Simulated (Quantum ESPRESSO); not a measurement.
# Calculated records

## Mg (Magnesium): phonons by linear response

The structure is hexagonal, space group P6_3/mmc (No. 194). The conventional cell has a = 3.151 Å, b = 3.151 Å, c = 5.041 Å, α = 90.00°, β = 90.00°, γ = 120.00°. Mg has 12 Mg at 3.11 to 3.15 Å nearest.

- method: DFT LDA, scalar-relativistic, plane waves, PseudoDojo norm-conserving pseudopotentials
- program: Quantum ESPRESSO 7.5
- settings of one run: cutoff 84 Ry, 15×15×8 k-mesh, Marzari-Vanderbilt occupations, smearing width 0.02 Ry, response threshold 1.00e-18, electron phonon on, 3×3×2 q-mesh
- notes: These are harmonic frequencies at zero temperature: anharmonic shifts and linewidths and thermal expansion are left out. In a metal the frequencies hang on the k mesh and the smearing, most of all near Kohn anomalies.
- space group after relaxation: P6_3/mmc
- volume per atom: 21.7 Å³
- highest optical zone-centre mode (no LO-TO term): 261.6 cm⁻¹
- lowest optical zone-centre mode: 132.9 cm⁻¹
- q mesh: 3×3×2
- lowest mode on the q mesh (acoustic ones at the zone centre apart): 99.3 cm⁻¹
- zero-point energy per atom: 32.5 meV
- heat capacity at 300 K: 23.4 J/(mol atoms K)
- vibrational entropy at 300 K: 31.2 J/(mol atoms K)
- imaginary modes on the q mesh: none

Mg (Magnesium) is dynamically stable on the 3×3×2 mesh; its spectrum reaches 262 cm⁻¹. At the LDA level the optical modes of Mg (Magnesium) at the zone centre run from 133 to 262 cm⁻¹.

Wall times in the study that this comes from, which may hold more runs than are used here (LDA, Mg, 2 atoms), on shared hosts:

| program | run | k-mesh | cutoff | q-mesh | hardware | runs | wall time |
| --- | --- | --- | --- | --- | --- | --- | --- |
| Quantum ESPRESSO's pw.x | SCF | 6×6×4 | 84 Ry | – | 8 MPI ranks of Arm Neoverse V2 | 1 | 1.8 s |
| Quantum ESPRESSO's pw.x | cell relaxation | 15×15×8 | 101 Ry | – | 8 MPI ranks of Arm Neoverse V2 | 1 | 98 s |
| Quantum ESPRESSO's pw.x | SCF | 15×15×8 | 84 Ry | – | 8 MPI ranks of Arm Neoverse V2 | 2 | 10 s each |
| Quantum ESPRESSO's pw.x | SCF | 30×30×16 | 84 Ry | – | 8 MPI ranks of Arm Neoverse V2 | 1 | 52 s |
| Quantum ESPRESSO's ph.x | phonons by linear response | 15×15×8 | 84 Ry | 3×3×2 | 8 MPI ranks of Arm Neoverse V2 | 1 | 43 min |
| Quantum ESPRESSO's q2r.x | real-space force constants | 15×15×8 | 84 Ry | 3×3×2 | 1 thread of Arm Neoverse V2 | 1 | 0.48 s |
| Quantum ESPRESSO's matdyn.x | phonon dispersion | 15×15×8 | 84 Ry | 3×3×2 | 1 thread of Arm Neoverse V2 | 1 | 0.48 s |
| Quantum ESPRESSO's matdyn.x | phonon density of states, Eliashberg function | 15×15×8 | 84 Ry | 3×3×2 | 1 thread of Arm Neoverse V2 | 1 | 24 s |

Each time is that of one step. Some steps read the files of earlier runs, which need not all be listed here.

[Hosts, paths, dates, database ids (printed as entryN), source tags and the programs' standing remarks are cut or masked in the printed files.]
